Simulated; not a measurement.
# ZnO (zincite): optical spectrum from first principles

Wanted: where ZnO (zincite) starts to absorb, how strongly, and its refractive index.

Method: DFT, PBE, plane-wave PAW, default files, scalar-relativistic, independent-particle optical response without local fields.

Experimental background.

“Band structure of ZnO from resonant x-ray emission spectroscopy” (2008, arxiv:0805.4641) quotes from earlier work for ZnO, wurtzite (bulk crystal): band gap (fundamental direct gap at Gamma, experimental literature value) 3.4 eV [Rounded literature value quoted in passing for comparison with theory; sample, method and …].

Most raw output is cut from this account.

### Step 1. The starting structure

It takes space group P6_3mc (No. 186, hexagonal). The conventional cell has a = 3.249 Å, b = 3.249 Å, c = 5.206 Å, α = 90.00°, β = 90.00°, γ = 120.00°. Zn has 4 O at 1.97 to 1.98 Å nearest. Nearest to O lie 4 Zn at 1.97 to 1.98 Å. Farther neighbours and most contacts between anions are not listed.

### Step 2. Ground state and bands

First the ground state: is it a metal or has it a gap?

This step: DFT, PBE, plane-wave PAW, default files, scalar-relativistic, ground state.

The input, input.yaml:

```yaml
crystal:
  lattice:
    - [3.249308, 0.0, 0.0]
    - [-1.624654, 2.8139832727, 0.0]
    - [0.0, 0.0, 5.205709]
  atoms:
    - { symbol: Zn, position: [0.6666666667, 0.3333333333, 0.0] }
    - { symbol: Zn, position: [0.3333333333, 0.6666666667, 0.5] }
    - { symbol: O, position: [0.3333333333, 0.6666666667, 0.87901] }
    - { symbol: O, position: [0.6666666667, 0.3333333333, 0.37901] }
kpoints:
  mp_grid: { grid: [8, 8, 5] }
  band_path:
    path:
      - [[0.0, 0.0, 0.0], [0.5, 0.0, 0.0], [0.33333333, 0.33333333, 0.0], [0.0, 0.0, 0.0], [0.0, 0.0, 0.5], [0.5, 0.0, 0.5], [0.33333333, 0.33333333, 0.5], [0.0, 0.0, 0.5]]
      - [[0.5, 0.0, 0.5], [0.5, 0.0, 0.0]]
      - [[0.33333333, 0.33333333, 0.0], [0.33333333, 0.33333333, 0.5]]
    npoints: 6
scf:
  occupations: { method: fermi_dirac, width: 0.05 }
  n_extra_bands: 8
hamiltonian:
  xc: pbe
  pseudopotentials: { kind: paw }
output:
  forces: true
  stress: true
  populations: true
  write_bands: true
  write_density: true
  write_potential: true
  elf: true
  volumetric_format: npy
```

Started as:

```sh
$ dft run input.yaml --threads 4 --pin off --max-ram 8192MiB --backend cpu --events-out ev --progress --plain --runs-dir out
```

Wall time 1.1 s (4 threads of Intel Xeon 6975P-C (Granite Rapids), shared host); peak memory 0.43 GiB; 3.6 s of CPU time.

Read-outs, printed or worked out from the files:

```
free energy                  : -7773.6661 eV
Fermi energy                 : 7.661 eV
gap by band count            : 0.8044 eV
electrons                    : 36
symmetry operations          : 12
pressure                     : 4.914 GPa
volume                       : 47.60 Å³
gap on the path              : 0.8044 eV
least direct gap on the path : 0.8044 eV
```

There is a gap, 0.80 eV on the path, so no carriers' term is needed. The cell is left with a pressure of 4.9 GPa and forces up to 0.07 eV/Å, as it stands unrelaxed at this level.

The electronic bands at the labelled points (eV, zero at the Fermi level; v1 is the highest filled band, c1 the lowest empty one):

```
    point     v4     v3     v2     v1    c1    c2    c3     c4
        Γ  -1.25  -0.51  -0.44  -0.44  0.37  4.79  7.83  12.44
  halfway  -2.15  -1.95  -0.94  -0.83  2.83  6.60  7.75   9.20
        M  -3.26  -2.71  -1.72  -1.26  5.35  6.44  7.20   8.06
  halfway  -3.61  -2.82  -1.96  -1.63  6.03  7.02  7.24   8.09
        K  -3.96  -2.35  -2.35  -2.14  7.26  7.26  7.27   7.71
  halfway  -2.73  -2.15  -1.08  -1.05  3.40  6.99  7.90   8.98
        Γ  -1.25  -0.51  -0.44  -0.44  0.37  4.79  7.83  12.44
  halfway  -1.13  -1.13  -0.56  -0.56  1.50  4.28  8.30  11.94
        A  -0.84  -0.84  -0.84  -0.84  3.03  3.03  9.69   9.69
  halfway  -1.74  -1.74  -1.37  -1.37  4.35  4.35  9.03   9.03
        L  -1.94  -1.94  -1.79  -1.79  5.30  5.30  7.99   7.99
  halfway  -2.56  -2.56  -1.70  -1.70  6.07  6.07  8.03   8.03
        H  -3.11  -3.11  -1.66  -1.66  7.58  7.58  7.60   7.60
  halfway  -1.83  -1.83  -1.64  -1.64  4.75  4.75  8.92   8.92
        A  -0.84  -0.84  -0.84  -0.84  3.03  3.03  9.69   9.69
jump to L  -1.94  -1.94  -1.79  -1.79  5.30  5.30  7.99   7.99
  halfway  -2.67  -2.47  -1.56  -1.46  5.07  6.08  7.57   8.14
        M  -3.26  -2.71  -1.72  -1.26  5.35  6.44  7.20   8.06
jump to K  -3.96  -2.35  -2.35  -2.14  7.26  7.26  7.27   7.71
  halfway  -3.83  -2.43  -2.00  -2.00  7.36  7.36  7.39   7.68
        H  -3.11  -3.11  -1.66  -1.66  7.58  7.58  7.60   7.60
```

Valence density in the ac plane at fractional y = 0.333, with atoms of Zn and O within 0.2 Å of it. It is the smooth field of the valence electrons, not physical close to the nuclei.

Ten steps, logarithmic in the rise over the least value, from '_' (0 e/Å³) to '@' (40 e/Å³):
```
................--++##@@%%##==::..
................::--++****++--::..
..................::--------::....
__..........____......::::....____
____......____________....________
__________________________________
__________________________________
__________________________________
__________________________________
__________________________________
__________________________________
____......________..........______
__..........__......::::::::....__
................::::--====--::....
................::==++++++==--::..
..__________..::--==++****++==::..
..__________..::--==++****++==::..
____________....--==++**++++==::..
______________..::--==++====--::..
________________..::------::::..__
________________....::::::....____
__________________............____
________________....::::::....____
________________..::--------::..__
______________..::--++****++--::..
______________..--++##@@%%##==::..
____________....--**%%@@@@##++::..
```
Atoms in or near the plane, at fractional coordinates: Zn at (0.67, 0.00), O at (0.67, 0.38).

Electrostatic potential energy in the ac plane at fractional y = 0.333, with atoms of Zn and O within 0.2 Å of it. With pseudopotentials it is smooth inside the atoms' cores, unlike the true potential.

Values in eV, 22 rows by 14 columns, each cell a mean:
```
  7  10  10  10   8   3 -11 -23 -31 -35 -34 -28 -18  -4
  8  10  10  10   9   5  -5 -17 -24 -28 -26 -21 -11   1
  9  10  11  11  10   8   3  -6 -14 -17 -16 -10  -1   6
 10  11  11  11  11  10   8   5   0  -3  -1   2   6   9
 11  11  11  11  11  11  10   9   8   8   8   8   9  10
 11  11  11  11  11  11  11  10  10  10  10  10  11  11
 10  10  10  10  10  11  11  11  11  11  11  11  11  11
  9   8   8   8   9  10  10  11  11  11  11  11  11  10
  8   6   5   5   7   9  10  11  11  11  11  11  11   9
  7   3   1   1   4   8   9  10  10   9  10  10  10   9
  6   2  -1   0   3   7   9   7  -1  -7  -4   3   8   8
  7   3   1   1   4   7   6  -6 -21 -28 -26 -14   2   8
  7   6   5   5   7   8   2 -17 -33 -36 -35 -26  -6   7
  9   9   8   8   9   9   2 -20 -34 -36 -36 -29  -9   8
 10  10  10  10  10  10   6 -12 -28 -34 -32 -21  -2   9
 11  11  11  11  11  11   9   2 -12 -19 -17  -5   7  10
 11  11  11  11  11  11  10   8   5   1   3   7   9  11
 11  11  11  11  11  10   9   7   3   1   2   5   8   9
  9  11  11  11  10   8   4  -4 -11 -15 -14  -8   0   7
  8  10  11  11   9   6  -4 -15 -23 -26 -25 -20 -10   2
  8  10  11  10   9   3 -11 -22 -30 -34 -33 -27 -17  -3
  7  10  11  10   8   1 -13 -25 -34 -36 -35 -30 -20  -6
```
Atoms in or near the plane, at fractional coordinates: Zn at (0.67, 0.00), O at (0.67, 0.38).

### Step 3. Spectrum

With the density converged, the vertical transitions are summed over the zone.

This step: DFT, PBE, plane-wave PAW, default files, scalar-relativistic, independent-particle optical response without local fields.

input.yaml, the sections that differ from step 2:

```yaml
kpoints:
  mp_grid: { grid: [8, 8, 5] }
scf:
  occupations: { method: fixed }
output:
  optics:
    e_range: [0, 22]
    de: 0.05
    sigma: 0.2
    nscf_kmesh: { grid: [12, 12, 6] }
    bands: { spectra_wanted_up_to: 22 }
# crystal, hamiltonian: as in step 2
```

The job ended after 22 s (4 threads; peak memory 0.97 GiB).

Read-outs, printed or worked out from the files:

```
electronic dielectric constant ε∞, mean over x, y and z (by symmetry where fewer were run)                                                          : 5.214
absorption onset, first axis (α over 10⁴ cm⁻¹, or the direct gap if that lies higher)                                                               : 0.8216 eV
main peak of Im epsilon, first axis                                                                                                                 : 10.21 eV
photocurrent from vertical transitions in a film 500 nm thick on a perfect mirror (two passes), AM1.5G, no front reflection, all carriers collected : 52.55 mA/cm²
least direct gap on the mesh                                                                                                                        : 0.8044 eV
bands summed                                                                                                                                        : 47
spectra valid up to                                                                                                                                 : 36.07 eV
program's estimate of the k-sum error in Im epsilon                                                                                                 : 0.02 %
electrons in the f-sum                                                                                                                              : 15.40
```

The Im ε has structure finer than the step of the table below, so its rows give means over 1 eV, whole bins alone (the curve runs from 0 to 22 eV). Peaks (eV: height): E ∥ x or y 6.6: 2.79, 10.2: 4.97, 11.9: 3.96, 12.6: 4.04; E ∥ z 6.8: 3.24, 9.1: 3.04, 10.8: 4.55, 12.1: 4.92.

Im ε against photon energy; means over each step:

```
photon energy (eV)  E ∥ x or y  E ∥ z
                 1        1.00  0.897
                 2        1.57   1.72
                 3        1.41   1.58
                 4        1.37   1.50
                 5        1.52   1.59
                 6        2.14   2.09
                 7        2.66   2.94
                 8        2.22   2.39
                 9        2.57   2.85
                10        4.34   2.65
                11        4.26   3.73
                12        3.58   4.35
                13        3.56   4.33
                14        3.23   3.37
                15        1.77   1.51
                16        1.21   1.23
                17       0.993   1.10
                18       0.978   1.00
                19       0.691  0.693
                20       0.514  0.461
                21       0.502  0.484
```

The Re ε by photon energy:

```
photon energy (eV)  E ∥ x or y    E ∥ z
                 0        5.21     5.23
                 1        5.86     6.09
                 2        4.38     4.55
                 3        4.02     4.05
                 4        3.98     3.93
                 5        4.11     4.01
                 6        4.32     4.30
                 7        3.45     3.14
                 8        3.14     3.04
                 9        3.90     3.02
                10        3.80     3.01
                11        1.15     1.76
                12       0.947     2.35
                13       0.216   -0.100
                14      -0.476    -1.35
                15      -0.888   -0.940
                16      -0.305   -0.111
                17     -0.0534   -0.168
                18      0.0927   0.0525
                19      0.0214  -0.0697
                20       0.381    0.273
                21       0.514    0.482
                22       0.566    0.519
```

The reflectivity at normal incidence has structure finer than the step of the table below, so its rows give means over 1 eV, whole bins alone (the curve runs from 0 to 22 eV). Peaks (eV: height): E ∥ x or y 0.9: 18.0, 10.8: 24.6, 14.7: 35.5, 18.8: 18.8; E ∥ z 1.0: 18.3, 6.7: 17.8, 10.8: 22.4, 14.3: 41.8, 18.9: 20.8.

Reflectivity at normal incidence against photon energy; means over each step:

```
photon energy (eV)  E ∥ x or y (%)  E ∥ z (%)
                 1            17.0       17.4
                 2            14.3       15.0
                 3            12.8       13.3
                 4            12.6       12.7
                 5            13.3       13.1
                 6            15.2       15.1
                 7            15.1       16.0
                 8            13.0       13.4
                 9            15.5       15.3
                10            21.7       14.5
                11            23.4       19.2
                12            20.6       22.2
                13            23.9       28.2
                14            29.4       36.0
                15            33.7       36.0
                16            24.1       20.9
                17            17.5       19.5
                18            14.7       16.1
                19            16.2       19.1
                20            7.77       9.58
                21            4.74       5.06
```

Table of refractive index n and extinction k by photon energy:

```
photon energy (eV)  n, E ∥ x or y  k, E ∥ x or y  n, E ∥ z  k, E ∥ z
                 0           2.28              0      2.29         0
                 1           2.43          0.252      2.47     0.199
                 2           2.13          0.371      2.17     0.399
                 3           2.04          0.344      2.05     0.385
                 4           2.02          0.337      2.02     0.372
                 5           2.06          0.366      2.04     0.386
                 6           2.14          0.495      2.13     0.471
                 7           1.97          0.668      1.93     0.776
                 8           1.87          0.586      1.85     0.630
                 9           2.07          0.607      1.91     0.794
                10           2.21           1.04      1.85     0.653
                11           1.69           1.30      1.72      1.10
                12           1.58           1.24      1.97      1.24
                13           1.35           1.27      1.45      1.49
                14           1.20           1.39      1.15      1.63
                15          0.725           1.19     0.631      1.16
                16          0.701          0.893     0.773     0.842
                17          0.680          0.718     0.689     0.802
                18          0.728          0.661     0.710     0.672
                19          0.580          0.561     0.551     0.611
                20          0.717          0.364     0.640     0.369
                21          0.787          0.325     0.775     0.345
                22          0.811          0.302     0.768     0.265
```

The loss function −Im 1/ε at q → 0 has structure finer than the step of the table below, so its rows give means over 1 eV, whole bins alone (the curve runs from 0 to 22 eV). Peaks (eV: height): E ∥ x or y 19.4: 1.70; E ∥ z 19.4: 1.89.

The loss function −Im 1/ε at q → 0 by energy loss; means over each step:

```
energy loss (eV)  E ∥ x or y   E ∥ z
               1      0.0319  0.0266
               2      0.0716  0.0720
               3      0.0770  0.0832
               4      0.0770  0.0848
               5      0.0791  0.0849
               6      0.0938  0.0908
               7       0.141   0.151
               8       0.146   0.158
               9       0.119   0.167
              10       0.136   0.162
              11       0.219   0.192
              12       0.253   0.177
              13       0.279   0.231
              14       0.296   0.259
              15       0.470   0.507
              16       0.783   0.797
              17        1.00   0.910
              18        1.01   0.997
              19        1.46    1.49
              20        1.34    1.59
              21        1.00    1.06
```

From ε follow the optical constants at some laser and lamp lines:

```
wavelength (nm)  n xy   k xy  R (%) xy  1/α xy   n z    k z  R (%) z   1/α z
           1550  2.45  0.103      17.7  1.2 µm  2.44  0.057     17.6  2.2 µm
            633  2.13  0.372      14.3  136 nm  2.18  0.398     15.1  126 nm
            532  2.08  0.362      13.5  117 nm  2.12  0.397     14.2  107 nm
            405  2.03  0.343      12.7   94 nm  2.04  0.384     13.2   84 nm
            365  2.02  0.338      12.6   86 nm  2.03  0.378     12.9   77 nm
            308  2.02  0.337      12.6   73 nm  2.02  0.372     12.7   66 nm
            193  2.12  0.622      16.2   25 nm  2.19  0.612     17.0   25 nm
```

Rows near the edge hang on the gap, which this functional as a rule makes too small, and phonon-assisted absorption is left out.

In reflection the computed colour is grey: x = 0.320, y = 0.335, luminous reflectivity 14 %.

The f-sum over the summed bands holds 15.4 of the cell's 36 electrons outside the frozen cores, 4 of which lie in bands more than 12 eV below the Fermi level, whose transitions come at higher energies. Up to 22 eV the strength has a mean oscillator energy of 8.4 eV, close to the main peak.

### Step 4. Static response with local fields

A static field by perturbation theory: the induced potential is included, and the Born charges come with it.

This step: DFT, PBE, plane-wave PAW, default files, scalar-relativistic, static field response by perturbation theory with local fields.

Edit input.yaml of step 3 so:

```diff
@@ -17,8 +17,2 @@
   pseudopotentials: { kind: paw }
-output:
-  optics:
-    e_range: [0, 22]
-    de: 0.05
-    sigma: 0.2
-    nscf_kmesh: { grid: [12, 12, 6] }
-    bands: { spectra_wanted_up_to: 22 }
+dielectric: {}
```

Elapsed: 19 s, on 4 threads; peak memory 1.3 GiB.

Numbers from this step:

* electronic dielectric constant ε∞, mean over x, y and z (by symmetry where fewer were run): 5.101

ε∞ with local fields:

```
5.08 0.00 0.00
0.00 5.08 0.00
0.00 0.00 5.13
```

Diagonal elements. Born, by row:

```
atom  Z*xx (e)  Z*yy (e)  Z*zz (e)
 Zn1     2.117     2.117     2.167
 Zn2     2.117     2.117     2.167
  O3    -2.117    -2.117    -2.167
  O4    -2.117    -2.117    -2.167
```

Mean Born charges are Zn +2.13 and O -2.13, against formal valences of +2 and -2. They lie near the ionic values.

### Step 5. Outcome

| Quantity | Value |
| --- | --- |
| gap on the path | 0.804 eV |
| least direct gap on the path | 0.804 eV |
| electronic dielectric constant ε∞, mean over x, y and z (by symmetry where fewer were run) (independent particles) | 5.21 |
| absorption onset, first axis (α over 10⁴ cm⁻¹, or the direct gap if that lies higher) | 0.822 eV |
| main peak of Im epsilon, first axis | 10.2 eV |
| photocurrent from vertical transitions in a film 500 nm thick on a perfect mirror (two passes), AM1.5G, no front reflection, all carriers collected | 52.5 mA/cm² |
| electronic dielectric constant ε∞, mean over x, y and z (by symmetry where fewer were run) (static response with local fields) | 5.10 |

**Reading.** At this level (PBE, independent particles) ZnO has a mean ε∞ = 5.21 (5.10 with local fields) and n = 2.45 at 1550 nm (E ∥ x); absorption sets in near 0.8 eV, and Im ε peaks at 10.2 eV (E ∥ x). The gap on the path is direct, 0.80 eV. Absorption passes 10⁴ cm⁻¹ from the direct gap on, 0.80 eV, in the infrared, so it absorbs across the visible. Distinct maxima of Im ε, read by a parabola through the highest points, lie at 10.21 eV (5.0), 11.94 eV (4.0), 12.62 eV (4.0) and 13.71 eV (3.5) for E ∥ x or y. The static values by axis are 5.21 (xy), 5.23 (z). The f-sum over the summed bands holds 15.4 of the cell's 36 electrons outside the frozen cores, 4 of which lie in bands more than 12 eV below the Fermi level, whose transitions come at higher energies. Up to 22 eV the strength has a mean oscillator energy of 8.4 eV, close to the main peak. In reflection the computed colour is grey: x = 0.320, y = 0.335, luminous reflectivity 14 %. With local fields and the functional's kernel the static response is 5.10 against 5.21 for independent particles (-2 %). In the base spectrum excitons and phonon-assisted transitions are missing, and so are local fields; PBE gaps are as a rule too small, which pulls the onset down and ε∞ up. In the base run ε includes the program's bounded estimate of what the bands above those summed add.

Computed beside measured:

| quantity | measured | PBE |
| --- | --- | --- |
| band gap (direct gap) (eV) | 3.4 | 0.80 (-2.60 eV) |

Measured values from arxiv:0805.4641 (2008).

How well it matches: The band gap is off by -2.60 eV: a clear miss. Local and semilocal functionals usually give gaps below the measured ones. Zero-point and thermal motion shift the measured gap. No cell relaxation is part of this session.

[Logs are printed without paths, hosts, clocks, repeated set-up lines and the standing remarks that a program may print on its own settings, such as how far it seeks lower states.]

[Hosts, paths, dates, database ids (printed as entryN), source tags and the programs' standing remarks are cut or masked in the printed files.]
